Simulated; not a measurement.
# Band extrema and thermoelectric coefficients of Bi2Se3 (Paraguanajuatite)

How do electrons and holes move in Bi2Se3 (Paraguanajuatite)? Find the band edges, their curvature and the transport coefficients against doping.

Main program and level: unnamed code; DFT PBEsol, scalar-relativistic, plane waves, PAW.

**Measured values to reproduce.**

“Pressure-induced phase transition in Bi2Se3 at 3 GPa: electronic topological transition or not?” (2016, arxiv:1602.05854) quotes from earlier work for Bi2Se3, rhombohedral alpha (bulk crystal): band gap (bulk band gap, quoted from earlier experiment) about 0.35 eV [literature value quoted in passing; method, temperature and doping not given].

“Nuclear magnetic resonance as a probe of electronic states of Bi2Se3” (2013, arxiv:1304.6768) quotes from earlier work for Bi2Se3, rhombohedral tetradymite type (quoted from earlier work): effective mass (conduction electron effective mass from ARPES) 0.19 m0 [literature ARPES value used as input to the Pauli susceptibility; sample doping and …].

### Step 1. The structure

It takes space group R-3m (No. 166, trigonal). Conventional cell: a = 4.143 Å, b = 4.143 Å, c = 28.636 Å, α = 90.00°, β = 90.00°, γ = 120.00°. Nearest to Bi lie 6 Se at 2.85 to 3.07 Å. Se has 6 Bi at 3.07 Å nearest. Nearest to Se lie 3 Bi at 2.85 Å. Farther neighbours and most contacts between anions are not listed.

### Step 2. A first look on a coarse mesh

A cheap first run: it tells metal from semiconductor and sets the mesh and the occupations of what follows.

Input file input.yaml:

```yaml
crystal:
  lattice:
    - [2.0715, 1.195981, 9.545333]
    - [-2.0715, 1.195981, 9.545333]
    - [0.0, -2.391962, 9.545333]
  atoms:
    - { symbol: Bi, position: [0.4008, 0.4008, 0.4008] }
    - { symbol: Bi, position: [0.5992, 0.5992, 0.5992] }
    - { symbol: Se, position: [1.0, 0.0, 0.0] }
    - { symbol: Se, position: [0.2117, 0.2117, 0.2117] }
    - { symbol: Se, position: [0.7883, 0.7883, 0.7883] }
kpoints:
  mp_grid: { grid: [6, 6, 6] }
hamiltonian:
  xc: pbesol
scf:
  occupations: { method: gaussian, width: 0.1 }
output:
  forces: true
  stress: true
  eigenvalues: true
```

On the command line:

```console
$ dft run input.yaml --threads 16 --pin off --max-ram 61440MiB --backend cuda --events-out ev --progress --plain --runs-dir out
```

Numbers of over 12 decimals in the logs are rounded to 6 here.

The program printed:

```text
basis.fft_grid_basis auto: the FFT boxes are laid along the combinations [[1, 0, -1], [0, 1, -1], [0, 0, 1]] of the cell's own vectors, 4.143, 4.143 and 9.840 Å long. The dense box has 30×30×72 points. Along the cell's own vectors, as sized, it would have 72×72×72, 5.76 times as many. Of the 12 symmetry operations that the crystal satisfies within crystal.symmetry.tolerance (time reversal apart; of a slab, those that [...]
Engine: dft, aarch64-unknown-linux-gnu
Pseudopotentials: kind: paw
Pseudopotential: Bi, paw, valence charge 15, recommended cutoff 420 eV (normal), Bi.paw
Pseudopotential: Se, paw, valence charge 16, recommended cutoff 420 eV (normal), Se.paw
Functional definition: PBEsol
  exchange = pbesol_x
  correlation = pbesol_c
device memory: the entry about to start is reckoned to put 2.6 GiB on a device that reports 182.5 GiB free
GPU FFT provider: cuFFT
GPU libraries: cuBLAS 13.8.1, cuFFT 12.4.0, cuSOLVER 12.3.2
GPU matrix products: emulated (plane waves: as basis.precision tells), large ones in fixed point in workspaces of 1.00 GiB
Crystal: 5 atoms, lattice volume = 141.890 Å³
Basis set: ecut = 420 eV, 2743 PW (Γ), FFT grids on a1−a3, a2−a3, a3, exchange–correlation on 60×60×144 points (8 copies of the dense FFT grid, shifted against one another)
Bands: 47, of which v1, the nominal top of the filled ones, is band 39 counted from 1 (38 counted from 0)
Symmetry: 12 space group operations
Space group: R-3m (ITA 166), of the structure as read, at distance tolerance 5.2e-5 Å
k-points: 32 of 216
Non-local potential: Bi, projectors of the file, l = 0: 2, l = 1: 2, l = 2: 2, l = 3: 2
Non-local potential: Se, projectors of the file, l = 0: 2, l = 1: 2, l = 2: 3, l = 3: 1
PAW form: soft (Blöchl's): semilocal exchange-correlation on the pseudo side does not see the compensation charge
PAW frozen core: Bi, regenerated for the run's functional, and the local potential with it (the file was generated under x = pbe(κ = 0.804, μ = 0.219515), c = pbe(β = 0.066725))
PAW frozen core: Se, regenerated for the run's functional, and the local potential with it (the file was generated under x = pbe(κ = 0.804, μ = 0.219515), c = pbe(β = 0.066725))
PAW one-centre angular grid: Bi, 590 points (default); XC on 64 Gauss nodes
PAW one-centre angular grid: Se, 590 points (default); XC on 64 Gauss nodes
Initial density: superposition of atomic densities (neutral atoms: chi_scale 0, normalization atom), corrected by the library's trained network
Initial wavefunctions: pseudopotential atomic-orbital guess
GPU buffer pool allocated for 64800 grid points (all kernels)
GPU transforms: local potential and band sums: pruned to the plane-wave sphere, on 27×27×72
Functional: x = pbesol(κ = 0.804, μ = 0.123457), c = pbesol(β = 0.046)
SCF iter   1: F=—  HF=-40758.521658 eV  |F-HF|=—  |Δ(HF+E_count)|=         —  Δρ=3.22e-3  dr2=3.94e-2  ethr=1.77e-3  ⟨swp⟩=9.3  Hψ=6555  notcnv=0
preconditioner: auto → Kerker (q_TF=auto, 2.469 Å⁻¹)  [metal: Δε(μ)=0.087 eV  Ē_g=9.318 eV  σ=0.100 eV  W_gap=0.46  n_scr=36 (ndim 8)  ℏωp=16.5 eV  f_vac=0.033  D(μ)=0.09/eV (n_scr^D=0)]
SCF iter   2: F=—  HF=-40758.514547 eV  |F-HF|=—  |Δ(HF+E_count)|=   7.11e-3  Δρ=1.56e-3  dr2=8.85e-3  ethr=5.05e-5  ⟨swp⟩=1.0  Hψ=1760  notcnv=0
preconditioner: auto → Resta (q_TF=auto, 2.469 Å⁻¹)  ε∞=4.1  [insulator: Δε(μ)=0.119 eV  Ē_g=9.330 eV  σ=0.100 eV  W_gap=0.60  n_scr=36 (ndim 8)  ℏωp=16.5 eV  f_vac=0.031  D(μ)=0.07/eV (n_scr^D=0)  ε∞_Penn≈4.1]
SCF iter   3: F=—  HF=-40758.513207 eV  |F-HF|=—  |Δ(HF+E_count)|=   1.34e-3  Δρ=4.72e-4  dr2=3.31e-4  ethr=1.13e-5  ⟨swp⟩=2.0  Hψ=1668  notcnv=0
automatic band count: iteration 3 solves 45 bands in place of 47: the levels show a gap, and the empty bands left out lie too high to hold charge; the band table lists the bands solved (type scf.n_extra_bands for more)
SCF iter   4: F=—  HF=-40758.513206 eV  |F-HF|=—  |Δ(HF+E_count)|=   1.03e-7  Δρ=2.00e-4  dr2=1.38e-4  ethr=4.25e-7  ⟨swp⟩=2.0  Hψ=1986  notcnv=0
SCF iter   5: F=—  HF=-40758.513208 eV  |F-HF|=—  |Δ(HF+E_count)|=   1.94e-6  Δρ=8.79e-5  dr2=2.39e-5  ethr=1.77e-7  ⟨swp⟩=2.0  Hψ=2180  notcnv=0
SCF iter   6: F=—  HF=-40758.513428 eV  |F-HF|=—  |Δ(HF+E_count)|=   2.20e-4  Δρ=2.35e-5  dr2=1.08e-6  ethr=3.06e-8  ⟨swp⟩=2.0  Hψ=2361  notcnv=0
SCF iter   7: F=—  HF=-40758.513429 eV  |F-HF|=—  |Δ(HF+E_count)|=   8.47e-7  Δρ=9.13e-6  dr2=1.66e-7  ethr=1.39e-9  ⟨swp⟩=2.0  Hψ=2689  notcnv=0
SCF iter   8: F=-40758.513429 eV  HF=-40758.513429 eV  |F-HF|=8.16e-9  |Δ(HF+E_count)|=   1.88e-7  Δρ=2.03e-6  dr2=8.56e-9  ethr=1.28e-10  ⟨swp⟩=5.0  Hψ=5754  notcnv=0
SCF 1 converged in 8 iterations: F = -40758.513429 eV  dr2 = 8.56e-9
  greatest PAW one-centre occupation: 1.000 electrons in one spin orbital (limit 2), on the Se atom at site 4 (counted from 0), in its partial waves of l = 2
SCF converged after 8 iterations
Free energy (F): -40758.513429 eV
Harris-Foulkes:  -40758.513429 eV  (|F-HF|=8.16e-9)
Internal energy: -40758.513117 eV  (E = F + TS)
E sigma→0 (E₀):  -40758.513273 eV
Entropy (-TS):   -0.000312 eV (-0.062 meV/atom)
Fermi energy:    9.000360 eV
--- Per-component energies (eV) ---
  E_band       = -1350.736327
  E_kinetic    = 957.386488
  E_local      = -10369.140182  (includes V_loc(G=0)·N_el)
  E_nonlocal   = -650.087021
  E_hartree    = 4607.649135
  E_xc         = -611.452583
  E_vxc        = -583.336908  (∫ρ·V_xc dr)
  E_paw        = -26621.694240  (= ΣΔE_a)
  E_vpaw       = 79.143412  (= ΣTr[D̂ρ^β])
  E_aug_tail   = -0.002711  (compensation charges beyond the density's cutoff)
  E_ewald      = -8074.376860
  E_core_change = 3.204856  (= ΣΔE_core)
  E_smearing   = -0.000312  (= −TS)
  E_closure    = -0.000000  (closes the sum)
  Σ components = -40758.513429   (vs F -40758.513429, Δ=0.00e0)
--- Forces (eV/Å), atoms counted from 1 ---
  atom   1  Bi     0.00000000     0.00000000    -0.17933365
  atom   2  Bi     0.00000000    -0.00000000     0.17933365
  atom   3  Se     0.00000000     0.00000000     0.00000000
  atom   4  Se     0.00000000     0.00000000    -0.08045612
  atom   5  Se     0.00000000    -0.00000000     0.08045612
  max |Σ_I F_I| component: 2.78e-17 eV/Å
--- Stress (GPa, compression-positive) ---
       -0.359922       0.000000       0.000000
        0.000000      -0.359922      -0.000000
        0.000000      -0.000000      -0.317815
  P = ⅓ Tr σ = -0.3459 GPa (-3.459 kbar)
--- Band table (eV; the first three rows and the last of 32) ---
  k-point 0: bands = [... 35 lower, 7.0632, 7.7305, 7.7305, 8.9282, 9.0725, 10.2953, 10.2953, 11.0096, ... 2 higher]
  k-point 1: bands = [... 35 lower, 7.6238, 7.6311, 7.8305, 8.2563, 10.2434, 10.6618, 10.9866, 11.0865, ... 2 higher]
  k-point 2: bands = [... 35 lower, 6.4976, 7.4598, 7.7110, 8.3615, 9.9018, 10.9777, 11.2477, 11.9349, ... 2 higher]
  k-point 31: bands = [... 35 lower, 7.3598, 7.5609, 7.5609, 8.4544, 9.5156, 10.6084, 10.6084, 10.9418, ... 2 higher]
```

Elapsed: 2.2 s, on 1 × NVIDIA GB200 with 16 threads of Arm Neoverse V2, shared host; peak memory 1.1 GiB.

Reading the cycles: dr2 is the Hartree energy of the density residual (eV), the measure of convergence; HF is the Harris–Foulkes estimate of the energy, which meets the free energy F at convergence.

Numbers from this step:

- free energy: -40758.5134 eV
- energy at zero smearing: -40758.5133 eV
- pressure: -0.3459 GPa
- energy per atom: -8151.7027 eV
- volume per atom: 28.38 Å³
- VBM k: 0, 0, 0
- CBM k: 0, 0, 0
- gap on the ground-state mesh: 0.1443 eV
- direct gap on the ground-state mesh: 0.1443 eV

Force by atom:

```tsv
atom	x (eV/Å)	y (eV/Å)	z (eV/Å)	size
Bi1	0.000	0.000	-0.179	0.179
Bi2	0.000	0.000	0.179	0.179
Se3	0.000	0.000	0.000	0.000
Se4	0.000	0.000	-0.080	0.080
Se5	0.000	0.000	0.080	0.080
```

The cell starts near rest (-0.3 GPa), and the mesh shows a gap of 0.14 eV.

### Step 3. Relaxing the structure

Band edges move by tens of meV for each per cent of volume, so cell and ions are relaxed before anything is read from the bands.

input.yaml, the sections that differ from step 2:

```yaml
kpoints:
  mp_grid: { grid: [12, 12, 12] }
scf:
  occupations: { method: gaussian, width: 0.01 }
relax:
  adjacent_minimum: "off"
  f_tol: 0.005
  max_steps: 80
  cell: { stress_tol: 0.05 }
# crystal, hamiltonian, output: as in step 2
```

The program printed:

```text
[...]
Crystal: 5 atoms, lattice volume = 141.890 Å³
Basis set: ecut = 420 eV, 2743 PW (Γ), FFT grids on a1−a3, a2−a3, a3, exchange–correlation on 60×60×144 points (8 copies of the dense FFT grid, shifted against one another)
Bands: 47, of which v1, the nominal top of the filled ones, is band 39 counted from 1 (38 counted from 0)
Symmetry: 12 space group operations
[...]
k-points: 189 of 1728
[...]
SCF iter   1: F=—  HF=-40758.518385 eV  |F-HF|=—  |Δ(HF+E_count)|=         —  Δρ=3.06e-3  dr2=3.41e-2  ethr=1.77e-3  ⟨swp⟩=9.0  Hψ=39443  notcnv=0
[...]
SCF iter   2: F=—  HF=-40758.511363 eV  |F-HF|=—  |Δ(HF+E_count)|=   7.02e-3  Δρ=1.18e-3  dr2=4.11e-3  ethr=4.37e-5  ⟨swp⟩=2.9  Hψ=12831  notcnv=0  defer=378
[...]
SCF iter   8: F=-40758.511165 eV  HF=-40758.511165 eV  |F-HF|=6.99e-9  |Δ(HF+E_count)|=   2.17e-7  Δρ=1.83e-6  dr2=5.28e-9  ethr=1.28e-10  ⟨swp⟩=9.5  Hψ=38852  notcnv=0
SCF 1 converged in 8 iterations: F = -40758.511165 eV  dr2 = 5.28e-9
[...]
relax step   1: F+E_penalty+E_count = -40758.51116454 eV  Δ(F+E_penalty+E_count) = +0.000e0 eV  max|allowed force component| = 1.517e-1 eV/Å  Δτ_max = 0.0000 Å  P = -0.313 GPa  Ω = 141.890 Å³  (8 SCF iters, dr2 threshold 1.00e-7 eV, accepted)
[...]
Crystal: 5 atoms, lattice volume = 140.275 Å³
Basis set: ecut = 420 eV, 2731 PW (Γ), FFT grids on a1−a3, a2−a3, a3, exchange–correlation on 60×60×144 points (8 copies of the dense FFT grid, shifted against one another)
[...]
iter 1 solved again at ethr=7.44e-6 eV; its pass at ethr=3.10e-3 eV (dr2=5.81e-3 eV) is discarded
[...]
SCF 2 converged in 6 iterations: F = -40758.508917 eV  dr2 = 3.10e-7
[...]
relax step   2: F+E_penalty+E_count = -40758.50891705 eV  Δ(F+E_penalty+E_count) = +2.247e-3 eV  max|allowed force component| = 2.304e-1 eV/Å  Δτ_max = 0.0425 Å  P = +0.249 GPa  Ω = 140.275 Å³  energy of the carried Pulay correction = +2.296e-4 eV  (6 SCF iters, dr2 threshold 5.00e-7 eV, rejected (line search))
[...]
SCF 3 converged in 10 iterations: F = -40758.514836 eV  dr2 = 5.56e-12
relax step   3: F+E_penalty+E_count = -40758.51483593 eV  Δ(F+E_penalty+E_count) = -3.671e-3 eV  max|allowed force component| = 3.183e-3 eV/Å  Δτ_max = 0.0155 Å  P = -0.018 GPa  Ω = 140.944 Å³  energy of the carried Pulay correction = +1.342e-4 eV  (10 SCF iters, accepted)
[...]
SCF 4 converged in 5 iterations: F = -40758.514703 eV  dr2 = 7.48e-12
relax step   4: F+E_penalty+E_count = -40758.51470258 eV  Δ(F+E_penalty+E_count) = +1.334e-4 eV  max|allowed force component| = 3.202e-3 eV/Å  Δτ_max = 0.0000 Å  P = -0.017 GPa  Ω = 140.944 Å³  stress off target by 2.51e-2 GPa  SCF on the basis re-selected at this cell (its energy is not comparable with the rows above)  (5 SCF iters)
[...]
SCF converged after 5 iterations
Free energy (F): -40758.514703 eV
[...]
Internal energy: -40758.514703 eV  (E = F + TS)
E sigma→0 (E₀):  -40758.514703 eV
Fermi energy:    9.117937 eV
[...]
--- Forces (eV/Å), atoms counted from 1 ---
  atom   1  Bi     0.00000000     0.00000000    -0.00320173
  atom   2  Bi    -0.00000000    -0.00000000     0.00320173
  atom   3  Se     0.00000000     0.00000000     0.00000000
  atom   4  Se     0.00000000     0.00000000     0.00102826
  atom   5  Se    -0.00000000    -0.00000000    -0.00102826
  max |Σ_I F_I| component: 4.05e-18 eV/Å
--- Stress (GPa, compression-positive) ---
       -0.013677       0.000000      -0.000000
        0.000000      -0.013677      -0.000000
       -0.000000      -0.000000      -0.025076
  P = ⅓ Tr σ = -0.0175 GPa (-0.175 kbar)
--- Band table (eV; the first three rows and the last of 189) ---
  k-point 0: bands = [... 35 lower, 7.2060, 7.8243, 7.8243, 9.0566, 9.1793, 10.3905, 10.3905, 11.1389, ... 4 higher]
  k-point 1: bands = [... 35 lower, 7.5240, 7.6874, 7.7830, 8.6195, 9.7675, 10.6233, 10.6339, 11.3911, ... 4 higher]
  k-point 2: bands = [... 35 lower, 7.7074, 7.7275, 7.9217, 8.3552, 10.3775, 10.7750, 11.0800, 11.2179, ... 4 higher]
  k-point 188: bands = [... 35 lower, 7.4980, 7.6248, 7.6248, 8.5270, 9.6700, 10.7007, 10.7007, 11.0564, ... 4 higher]
--- Relaxed structure (3 steps of the walk, 2 accepted, 1 SCFs on fresh bases) ---
  F+E_penalty+E_count = -40758.51470258 eV   max|allowed force component| = 3.202e-3 eV/Å   (the final SCF, on the basis selected at the relaxed cell)
  cell:  # Å, volume = 140.9440 Å³
    - [2.065170, 1.192327, 9.539907]
    - [-2.065170, 1.192327, 9.539907]
    - [0, -2.384653, 9.539907]
  atoms:
    - { symbol: Bi, position: [0.400258, 0.400258, 0.400258] }
    - { symbol: Bi, position: [0.599742, 0.599742, 0.599742] }
    - { symbol: Se, position: [1.000000, -1.1102230246251565e-16, 5.551115123125783e-17] }
    - { symbol: Se, position: [0.211639, 0.211639, 0.211639] }
    - { symbol: Se, position: [0.788361, 0.788361, 0.788361] }
```

Run time: 5.5 s. Hardware: 1 × NVIDIA GB200 with 16 threads; peak memory 1.1 GiB.

Step by step:

```tsv
step	energy less that of the first step (eV)	largest force component (eV/Å)	pressure (GPa)	volume (Å³)
1	0.0000	0.1517	-0.31	141.89
2	0.0022	0.2304	0.25	140.28
3	-0.0037	0.0032	-0.02	140.94
4	-0.0035	0.0032	-0.02	140.94
```

The log counts 1 steps on a newly chosen plane-wave basis, not all of them marked here; energy and pressure can jump at such steps. Relaxation step 2 was tried and not accepted.

The run keeps the 12 symmetry operations that it works with, so distortions that break them were not tested.

```tsv
conventional cell, symmetrised	before	after	change
a (Å)	4.143	4.130	-0.3 %
b (Å)	4.143	4.130	-0.3 %
c (Å)	28.636	28.620	-0.1 %
volume (Å³/atom)	28.38	28.19	-0.7 %
```

The atoms that moved most (Å, as changes of fractional coordinates times the final cell):

```tsv
atom	dx	dy	dz	length
Bi1	0.000	0.000	-0.016	0.016
Bi2	0.000	0.000	0.016	0.016
```

Final coordinates:

```cif
data_structure
_symmetry_space_group_name_H-M 'P 1'
_symmetry_Int_Tables_number 1
_cell_length_a 9.8334
_cell_length_b 9.8334
_cell_length_c 9.8334
_cell_angle_alpha 24.246
_cell_angle_beta 24.246
_cell_angle_gamma 24.246
_cell_volume 140.94
loop_
_atom_site_label
_atom_site_type_symbol
_atom_site_fract_x
_atom_site_fract_y
_atom_site_fract_z
_atom_site_occupancy
Bi1 Bi 0.40026 0.40026 0.40026 1
Bi2 Bi 0.59974 0.59974 0.59974 1
Se3 Se 0.00000 0.00000 0.00000 1
Se4 Se 0.21164 0.21164 0.21164 1
Se5 Se 0.78836 0.78836 0.78836 1
```

This step gave:

```
free energy                         : -40758.5147 eV
pressure                            : -0.01748 GPa
energy per atom                     : -8151.7029 eV
volume per atom                     : 28.19 Å³
gap on the ground-state mesh        : 0.1227 eV
direct gap on the ground-state mesh : 0.1227 eV
```

The relaxation ends with a largest force component of 0.0032 eV/Å and a pressure of -0.02 GPa.

### Step 4. Tighter thresholds

The runs that follow take small differences, which need a base closer to rest than an ordinary relaxation gives.

input.yaml, the sections that differ from step 3:

```yaml
crystal:
  lattice:
    - [2.0651702657, 1.1923266088, 9.5399065714]
    - [-2.0651702657, 1.1923266088, 9.5399065714]
    - [0.0, -2.3846532177, 9.5399065714]
  atoms:
    - { symbol: Bi, position: [0.4002584122, 0.4002584122, 0.4002584122] }
    - { symbol: Bi, position: [0.5997415878, 0.5997415878, 0.5997415878] }
    - { symbol: Se, position: [1.0, 0.0, 0.0] }
    - { symbol: Se, position: [0.2116390562, 0.2116390562, 0.2116390562] }
    - { symbol: Se, position: [0.7883609438, 0.7883609438, 0.7883609438] }
relax:
  adjacent_minimum: "off"
  f_tol: 0.001
  max_steps: 60
  cell: { stress_tol: 0.01 }
# kpoints, hamiltonian, scf, output: as in step 3
```

The program printed:

```text
[...]
Crystal: 5 atoms, lattice volume = 140.944 Å³
Basis set: ecut = 420 eV, 2731 PW (Γ), FFT grids on a1−a3, a2−a3, a3, exchange–correlation on 60×60×144 points (8 copies of the dense FFT grid, shifted against one another)
Bands: 47, of which v1, the nominal top of the filled ones, is band 39 counted from 1 (38 counted from 0)
Symmetry: 12 space group operations
[...]
cell:  # Å, volume = 140.9126 Å³
    - [2.065109, 1.192291, 9.538354]
    - [-2.065109, 1.192291, 9.538354]
    - [0, -2.384582, 9.538354]
  atoms:
    - { symbol: Bi, position: [0.400241, 0.400241, 0.400241] }
    - { symbol: Bi, position: [0.599759, 0.599759, 0.599759] }
    - { symbol: Se, position: [1.0, 0.0, 0.0] }
    - { symbol: Se, position: [0.211649, 0.211649, 0.211649] }
    - { symbol: Se, position: [0.788351, 0.788351, 0.788351] }
[key lines of the parts left out:]
SCF converged after 4 iterations
Free energy (F): -40758.514707 eV
Fermi energy:    9.120732 eV
P = ⅓ Tr σ = -0.0013 GPa (-0.013 kbar)
```

Wall time 6.8 s (1 × NVIDIA GB200 with 16 threads); peak memory 1.2 GiB.

Little changed from the start: no atom moved by 0.005 Å and no cell edge by 0.1 %.

Numbers from this step:

- pressure: -0.001330 GPa
- volume per atom: 28.18 Å³
- gap on the ground-state mesh: 0.1219 eV
- direct gap on the ground-state mesh: 0.1219 eV

For the gap on the ground-state mesh, step 3 gave 0.123 eV; this run, with other force threshold, gives 0.122 eV.

(Continued in part 2 of 3.)

[Launcher and loader lines and one remark on files are left out of these logs.]

[Logs are printed without paths, hosts, clocks, repeated set-up lines and the standing remarks that a program may print on its own settings, such as how far it seeks lower states.]

[Hosts, paths, dates, database ids (printed as entryN), source tags and the programs' standing remarks are cut or masked in the printed files.]
